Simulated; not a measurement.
# Angle-resolved view of monolayer BiBr3, part 4 of 4

Aim: the bands that angle-resolved photoemission would see on monolayer BiBr3, and the vacuum level. Spin–orbit coupling is left out of the bands unless a step names it.

DFT, r2SCAN, plane-wave PAW, default files, scalar-relativistic (the session's first sound run).

So far, gap on the k-mesh (eV): step 2 (the crystal that the slab is cut from) 2.95.

## (5) With PBEsol

This step: DFT, PBEsol, plane-wave PAW, default files, scalar-relativistic.

The run is repeated with PBEsol on the same cell, to see how much the levels hang on the functional.

input.yaml

```yaml
crystal:
  lattice:
    - [7.2370364268, -1.0e-10, 0.0]
    - [-3.606544752, 6.2743550422, 0.0]
    - [0.0, 0.0, 18.3832660475]
  atoms:
    - { symbol: Br, position: [0.5154145328, 0.1665678651, 0.5899804658] }
    - { symbol: Br, position: [0.1665678651, 0.5154145328, 0.5899804658] }
    - { symbol: Br, position: [0.8162078056, 0.8162078056, 0.5903299586] }
    - { symbol: Bi, position: [0.8330936955, 0.499583186, 0.5] }
    - { symbol: Bi, position: [0.499583186, 0.8330936955, 0.5] }
    - { symbol: Br, position: [0.5164690759, 0.5164690759, 0.4096700414] }
    - { symbol: Br, position: [0.1661090164, 0.8172623487, 0.4100195342] }
    - { symbol: Br, position: [0.8172623487, 0.1661090164, 0.4100195342] }
kpoints:
  mp_grid: { grid: [4, 4, 1] }
scf:
  occupations: { method: fermi_dirac, width: 0.02 }
  n_extra_bands: 17
hamiltonian:
  xc: pbesol
  pseudopotentials: { kind: paw }
output:
  forces: true
  write_potential: true
  volumetric_format: []
  eigenstates:
    kpoints:
      - [0.33333333, 0.33333333, 0.0]
      - [0.31666667, 0.31666667, 0.0]
      - [0.3, 0.3, 0.0]
      - [0.28333333, 0.28333333, 0.0]
      - [0.26666667, 0.26666667, 0.0]
      - [0.25, 0.25, 0.0]
      # [... 40 more points ...]
      - [0.36666667, 0.26666667, 0.0]
      - [0.35, 0.3, 0.0]
    e_range: [-8.0, 6.0]
    unfold:
      supercell_matrix: [[1, 0, 0], [0, 1, 0], [0, 0, 1]]
      layers:
        axis: 3
        edges: [0.192355, 0.418706, 0.467362, 0.532638, 0.581609, 0.807918]
```

The run is started by

```
$ dft run input.yaml --threads 4 --pin off --max-ram 8192MiB --backend cpu --events-out ev --progress --plain --runs-dir out
```

Numbers of over 12 decimals in the logs are rounded to 6 here.

The program printed:

```text
[...]
Crystal: 8 atoms, lattice volume = 834.742 Å³
Basis set: ecut = 420 eV, 16253 PW (Γ), exchange–correlation on 100×100×250 points (8 copies of the dense FFT grid, shifted against one another)
Bands: 53, of which v1, the nominal top of the filled ones, is band 36 counted from 1 (35 counted from 0)
Symmetry: 4 space group operations
[...]
k-points: 7 of 16
[...]
SCF iter   1: F=—  HF=-40908.610906 eV  |F-HF|=—  |Δ(HF+E_count)|=         —  Δρ=1.35e-3  dr2=4.01e-2  ethr=1.77e-3  ⟨swp⟩=14.4  Hψ=2528  notcnv=0  defer=19
[...]
SCF iter   7: F=-40908.602031 eV  HF=-40908.602031 eV  |F-HF|=3.65e-9  |Δ(HF+E_count)|=   8.85e-8  Δρ=5.65e-7  dr2=6.50e-9  ethr=1.39e-10  ⟨swp⟩=23.0  Hψ=3444  notcnv=0
SCF 1 converged in 7 iterations: F = -40908.602031 eV  dr2 = 6.50e-9
[...]
SCF converged after 7 iterations
Free energy (F): -40908.602031 eV
[...]
Internal energy: -40908.602031 eV  (E = F + TS)
E sigma→0 (E₀):  -40908.602031 eV
Fermi energy:    -2.467737 eV
[...]
--- Forces (eV/Å), atoms counted from 1 ---
  atom   1  Br     0.08121824     0.00339351    -0.08239098
  atom   2  Br    -0.03753265     0.07210561    -0.08239098
  atom   3  Br    -0.03960531    -0.06844742    -0.08386801
  atom   4  Bi    -0.00047005     0.00027198     0.00000000
  atom   5  Bi     0.00047005    -0.00027198     0.00000000
  atom   6  Br     0.03960531     0.06844742     0.08386801
  atom   7  Br     0.03753265    -0.07210561     0.08239098
  atom   8  Br    -0.08121824    -0.00339351     0.08239098
  max |Σ_I F_I| component: 2.78e-17 eV/Å
--- Band table (eV; the first three rows and the last of 7) ---
  k-point 0: bands = [... 32 lower, -4.3379, -4.3315, -4.1165, -4.0573, -1.0297, -0.2542, -0.2475, 0.2823, ... 13 higher]
  k-point 1: bands = [... 32 lower, -4.4117, -4.3755, -4.0012, -3.9490, -0.7426, -0.2509, -0.2080, 0.1947, ... 13 higher]
  k-point 2: bands = [... 32 lower, -4.4297, -4.3215, -4.0720, -3.9560, -0.5900, -0.3388, -0.0609, 0.0943, ... 13 higher]
  k-point 6: bands = [... 32 lower, -4.4312, -4.3193, -4.0680, -3.9587, -0.5980, -0.3358, -0.0626, 0.0994, ... 13 higher]
```

Run time: 26 s. Hardware: 4 threads of Intel Xeon at 2.60GHz (Ice Lake), shared host; peak memory 2 GiB; 1.7 min of CPU time.

Numbers from this step:

```
free energy                                                         : -40908.6020 eV
Fermi energy                                                        : -2.468 eV
gap on the k-mesh                                                   : 2.919 eV
ionisation potential, upper face                                    : 7.216 eV
upper vacuum level less the lowest empty level (Kohn–Sham affinity) : 4.297 eV
ionisation potential, lower face                                    : 7.216 eV
```

A(k,E), total over k along the path and E. Zero: valence-band maximum.

Ten even steps from '0' (0.0 eV⁻¹) to '9' (8.6 eV⁻¹), each cell a mean:
```
000112222222222222222211110000
000000001111111110000000000000
000000000000000000000000000000
000000000111111100000000000000
333333233322222333333333333333
333445544443333444455444444333
332222222211111122222222222233
000000000000110000000000000000
000000000000000000000000000000
000000000000000000000000000000
000000000000000000000000000000
222333333322222333333322222222
998887778999999988788889999999
888999999888888899999888888888
221112222222222222222222222222
444433333333333333333333333444
444444444444444443344444444444
001111111111111111111111111100
000000000000000000000000000000
000000000000000000000000000000
000000000000000000000000000000
000000000000000000000000000000
```
Columns: k along the path (Å⁻¹) from 0 to 1.37; rows upwards: E (eV) from -6.22 to 7.18.

Peaks of A(k,E) at the labelled points: for each region the eleven nearest the zero at most, each over 6 % of that point's highest, and the highest may be left out; weight and spread sum the levels within three half widths or 0.3 eV, so near peaks share levels. Peaks of the spectral function, the first 40 of 99 rows:

```csv
point,weight on,E (eV),A (1/eV),weight near the peak,rms spread of levels (eV)
K,total,-3.04,8.571,3,0.04
K,total,-2.22,9.866,3,0.003
K,total,-1.36,4.447,2,0.136
K,total,-0.9,11.49,6,0.136
K,total,-0.72,9.97,6,0.161
K,total,-0.4,10.08,5,0.146
K,total,-0.12,7.835,4,0.129
K,total,3.38,6.612,2,0.001
K,total,3.88,4.183,2,0.112
K,total,4.1,4.32,2,0.112
K,total,4.46,6.746,2,0.002
K,top,-3.04,1.778,0.618,0.04
K,top,-2.22,2.204,0.667,0.003
K,top,-1.36,1.199,0.56,0.136
K,top,-0.9,3.249,1.721,0.137
K,top,-0.72,2.881,1.712,0.16
K,top,-0.4,2.922,1.427,0.145
K,top,-0.14,2.185,1.141,0.129
K,top,3.38,0.999,0.3,0.001
K,top,3.88,0.666,0.318,0.112
K,top,4.1,0.707,0.318,0.112
K,top,4.46,1.266,0.378,0.002
K,middle,-3.02,1.676,0.61,0.042
K,middle,-2.22,1.611,0.493,0.003
K,middle,-1.38,0.428,0.165,0.133
K,middle,-0.92,0.883,0.41,0.13
K,middle,-0.72,0.625,0.418,0.169
K,middle,-0.4,0.59,0.391,0.15
K,middle,-0.12,0.816,0.319,0.117
K,middle,3.38,1.642,0.49,0.001
K,middle,3.88,1.468,0.808,0.111
K,middle,4.1,1.802,0.808,0.111
K,middle,4.46,1.802,0.52,0.002
Γ,total,-3.14,9.661,3,0.005
Γ,total,-2.38,6.708,2,0.003
Γ,total,-1.8,3.794,1,0
Γ,total,-0.96,14.1,5,0.096
Γ,total,-0.44,12.23,6,0.142
Γ,total,-0.16,7.701,4,0.126
Γ,total,2.92,3.374,1,0
```

From the valence-band maximum. Table of planar mean, electrostatic potential by z:

```csv
z (Å),"planar mean, electrostatic potential (eV)"
0.0,7.22
0.5,7.22
1.0,7.22
1.5,7.22
2.0,7.22
2.5,7.22
3.0,7.22
3.5,7.22
4.0,7.22
4.5,7.21
5.0,7.20
5.5,7.16
6.0,6.94
6.5,5.84
7.0,0.364
7.5,-4.81
8.0,-2.37
8.5,-0.0750
9.0,-4.36
9.5,-3.56
10.0,0.491
10.5,-3.48
11.0,-4.22
11.5,2.20
12.0,6.25
12.5,7.03
13.0,7.18
13.5,7.21
14.0,7.21
14.5,7.22
15.0,7.22
15.5,7.22
16.0,7.22
16.5,7.22
17.0,7.22
17.5,7.22
18.0,7.22
```

Levels are drawn here with a half width of 0.1 eV, so heights of A(k,E) don't compare between steps with other widths.

Side by side:

```csv
quantity,this run,base run,difference
"ionisation potential, upper face (eV)",7.2159,7.5015,-0.286
upper vacuum level less the lowest empty level (Kohn–Sham affinity) (eV),4.2966,4.1349,0.162
gap on the k-mesh (eV),2.9193,3.3666,-0.447
```

One result that differs is the gap on the k-mesh, 2.92 eV against 3.37 eV.

## (6) Maps in the surface zone

This step: DFT, r2SCAN, plane-wave PAW, default files, scalar-relativistic.

Analysers record intensity over the zone at fixed energy, so the same weights are taken on a square grid of wave vectors.

input.yaml, the sections that differ from step 5:

```yaml
hamiltonian:
  xc: r2scan
  pseudopotentials: { kind: paw }
output:
  forces: true
  write_potential: true
  volumetric_format: []
  eigenstates:
    kpoints:
      - [0.2847259, -0.2636736, 0.0]
      - [0.3562533, -0.299319, 0.0]
      - [0.4277807, -0.3349643, 0.0]
      - [0.4993081, -0.3706097, 0.0]
      - [-0.4291645, -0.4062551, 0.0]
      - [-0.357637, -0.4419004, 0.0]
      # [... 213 more points ...]
      - [-0.0715274, 0.0356454, 0.0]
      - [0.0, 0.0, 0.0]
    e_range: [-3.0, 1.5]
    unfold:
      supercell_matrix: [[1, 0, 0], [0, 1, 0], [0, 0, 1]]
      layers:
        axis: 3
        edges: [0.192355, 0.418706, 0.467362, 0.532638, 0.581609, 0.807918]
# crystal, kpoints, scf: as in step 5
```

The program printed:

```text
[...]
Crystal: 8 atoms, lattice volume = 834.742 Å³
Basis set: ecut = 500 eV, 21197 PW (Γ), exchange–correlation on 216×216×540 points (64 copies of the dense FFT grid, shifted against one another)
Bands: 53, of which v1, the nominal top of the filled ones, is band 36 counted from 1 (35 counted from 0)
Symmetry: 4 space group operations
[...]
k-points: 7 of 16
[...]
SCF iter   1: F=—  HF=-41585.823501 eV  |F-HF|=—  |Δ(HF+E_count)|=         —  Δρ=1.81e-3  dr2=7.15e-2  dr2_τ=2.60e-2  ethr=1.77e-3  ⟨swp⟩=13.0  Hψ=2468  notcnv=0  defer=9
[...]
SCF iter   7: F=-41585.849453 eV  HF=-41585.849453 eV  |F-HF|=6.52e-9  |Δ(HF+E_count)|=   2.62e-7  Δρ=1.07e-6  dr2=1.13e-8  dr2_τ=2.08e-9  ethr=1.39e-10  ⟨swp⟩=23.4  Hψ=3775  notcnv=0
SCF 1 converged in 7 iterations: F = -41585.849453 eV  dr2 = 1.13e-8
[...]
SCF converged after 7 iterations
Free energy (F): -41585.849453 eV
[...]
Internal energy: -41585.849453 eV  (E = F + TS)
E sigma→0 (E₀):  -41585.849453 eV
Fermi energy:    -2.507393 eV
[...]
--- Forces (eV/Å), atoms counted from 1 ---
  atom   1  Br     0.00596263     0.00327548     0.01618009
  atom   2  Br    -0.00013167     0.00680179     0.01618009
  atom   3  Br    -0.00174958    -0.00302370     0.01482241
  atom   4  Bi    -0.00019661     0.00011376     0.00000000
  atom   5  Bi     0.00019661    -0.00011376     0.00000000
  atom   6  Br     0.00174958     0.00302370    -0.01482241
  atom   7  Br     0.00013167    -0.00680179    -0.01618009
  atom   8  Br    -0.00596263    -0.00327548    -0.01618009
  max |Σ_I F_I| component: 3.47e-18 eV/Å
--- Band table (eV; the first three rows and the last of 7) ---
  k-point 0: bands = [... 32 lower, -4.6841, -4.6779, -4.3694, -4.3043, -0.8461, -0.1361, -0.1292, 0.4590, ... 13 higher]
  k-point 1: bands = [... 32 lower, -4.7458, -4.7219, -4.2670, -4.2145, -0.5775, -0.1099, -0.0787, 0.3675, ... 13 higher]
  k-point 2: bands = [... 32 lower, -4.7751, -4.6669, -4.3380, -4.2127, -0.4445, -0.1656, 0.1069, 0.2394, ... 13 higher]
  k-point 6: bands = [... 32 lower, -4.7766, -4.6648, -4.3342, -4.2153, -0.4534, -0.1619, 0.1054, 0.2444, ... 13 higher]
```

Run time: 2.9 min. Hardware: 4 threads; peak memory 6.6 GiB; 12 min of CPU time.

Numbers from this step:

- free energy: -41585.8495 eV
- Fermi energy: -2.507 eV
- gap on the k-mesh: 3.367 eV
- ionisation potential, upper face: 7.502 eV
- upper vacuum level less the lowest empty level (Kohn–Sham affinity): 4.135 eV
- ionisation potential, lower face: 7.502 eV

A(k, E = -0.30 eV), top over kx and ky. Zero: valence-band maximum; centre [0, 0, 0]; axes [1, 0, 0], [0, 1, 0].

Ten even steps from '0' (1.14 eV⁻¹) to '9' (1.60 eV⁻¹):
```
001345432101234543100
011356653212356653110
112467753222357764211
001356643212356653110
001244432101234442100
001222211000112222100
112211011000111122211
233210001222100012332
444310012444210013444
665311014686410113566
776421124898421124677
665311014686410113566
444310012444210013444
233210001222100012332
112221111000110112211
001222211000112222100
001244432101234442100
011356653212346653100
112467753222357764211
011356653212356653110
001345432101234543100
```
Columns: kx (Å⁻¹) from -0.621 to 0.621; rows upwards: ky (Å⁻¹) from -0.621 to 0.621.

A(k, E = -0.80 eV), top over kx and ky. Zero: valence-band maximum; centre [0, 0, 0]; axes [1, 0, 0], [0, 1, 0].

Values in eV⁻¹, 12 rows by 16 columns, each cell a mean:
```
2.06 2.08 2.13 2.14 2.16 2.15 2.12 2.10 2.10 2.12 2.15 2.16 2.14 2.13 2.09 2.06
2.11 2.11 2.14 2.16 2.18 2.16 2.12 2.11 2.11 2.12 2.16 2.18 2.16 2.14 2.11 2.11
2.05 2.08 2.12 2.13 2.15 2.14 2.11 2.08 2.08 2.11 2.14 2.15 2.13 2.12 2.08 2.05
2.08 2.10 2.11 2.11 2.11 2.11 2.09 2.04 2.03 2.08 2.10 2.10 2.11 2.11 2.10 2.07
2.14 2.13 2.12 2.10 2.05 2.07 2.15 2.15 2.14 2.14 2.07 2.04 2.10 2.11 2.12 2.14
2.17 2.16 2.15 2.11 2.10 2.13 2.12 1.99 1.99 2.12 2.13 2.09 2.11 2.14 2.16 2.17
2.17 2.16 2.14 2.11 2.09 2.13 2.12 1.99 1.99 2.12 2.13 2.10 2.11 2.15 2.16 2.17
2.14 2.12 2.11 2.10 2.04 2.07 2.14 2.14 2.15 2.15 2.07 2.05 2.10 2.12 2.13 2.14
2.07 2.10 2.11 2.11 2.10 2.10 2.08 2.03 2.04 2.09 2.11 2.11 2.11 2.11 2.10 2.08
2.05 2.08 2.12 2.13 2.15 2.14 2.11 2.08 2.08 2.11 2.14 2.15 2.13 2.12 2.08 2.05
2.11 2.11 2.14 2.16 2.18 2.16 2.12 2.11 2.11 2.12 2.16 2.18 2.16 2.14 2.11 2.11
2.06 2.09 2.13 2.14 2.16 2.15 2.12 2.10 2.10 2.12 2.15 2.16 2.14 2.13 2.08 2.06
```
Columns: kx (Å⁻¹) from -0.621 to 0.621; rows upwards: ky (Å⁻¹) from -0.621 to 0.621.

Levels are drawn here with a half width of 0.2 eV, so heights of A(k,E) don't compare between steps with other widths.

In the map at -0.30 eV the intensity peaks 0.00 Å⁻¹ from the map's centre (the map runs past the first zone), and 100 % of the points pass 30 % of that peak; the grid step of 0.06 Å⁻¹ is coarse against sharp contours.

## (7) What came out

```json
{
 "ionisation potential": "7.50 eV",
 "electron affinity (Kohn–Sham)": "4.13 eV"
}
```

The valence top of monolayer BiBr3 lies 7.50 eV below the vacuum and the lowest empty level 4.13 eV. The gap on the path is indirect, from a point between Γ and M to Γ. The scalar-relativistic gap is 0.41 eV wider than in the crystal as given, the usual direction, since the bands that disperse along the stacking narrow in few sheets; relaxation of the sheet may add to it. At 21.2 eV the valence spectrum has its highest listed peaks within 10.8 eV at 0.9 eV (Br 4p) and 2.6 eV (Br 4p). At 1486.7 eV the valence spectrum has its highest listed peaks within 13 eV at 0.9 eV (Br 4p) and 2.7 eV (Br 4p), and the deeper Bi 5d line at 22.9 eV is higher still (without the spin–orbit splitting that a measurement shows). The shell named is the one with most of the intensity, cross sections included, not always the one with most states there. With PBEsol, the ionisation potential moves from 7.50 to 7.22 eV. The in-plane lattice is the parent's, not this functional's own, and band edges are sensitive to such strain. Semilocal functionals put filled localised shells such as Bi 5d too near the top of the filled states. The spectra rest on a 4×4×1 mesh, so closely spaced maxima can be ripples of the mesh. Spin–orbit coupling is left out, which matters for the heavy atoms here. The affinity uses the Kohn–Sham gap, which is too small, so the true affinity is lower and the true ionisation potential usually higher.

[Logs are printed without paths, hosts, clocks, repeated set-up lines and the standing remarks that a program may print on its own settings, such as how far it seeks lower states.]

[Hosts, paths, dates, database ids (printed as entryN), source tags and the programs' standing remarks are cut or masked in the printed files.]

[Maps of the electrostatic potential energy from the program leave out the sawtooth potential of an applied field or a dipole correction, so their vacuum need not be flat; work functions include it.]
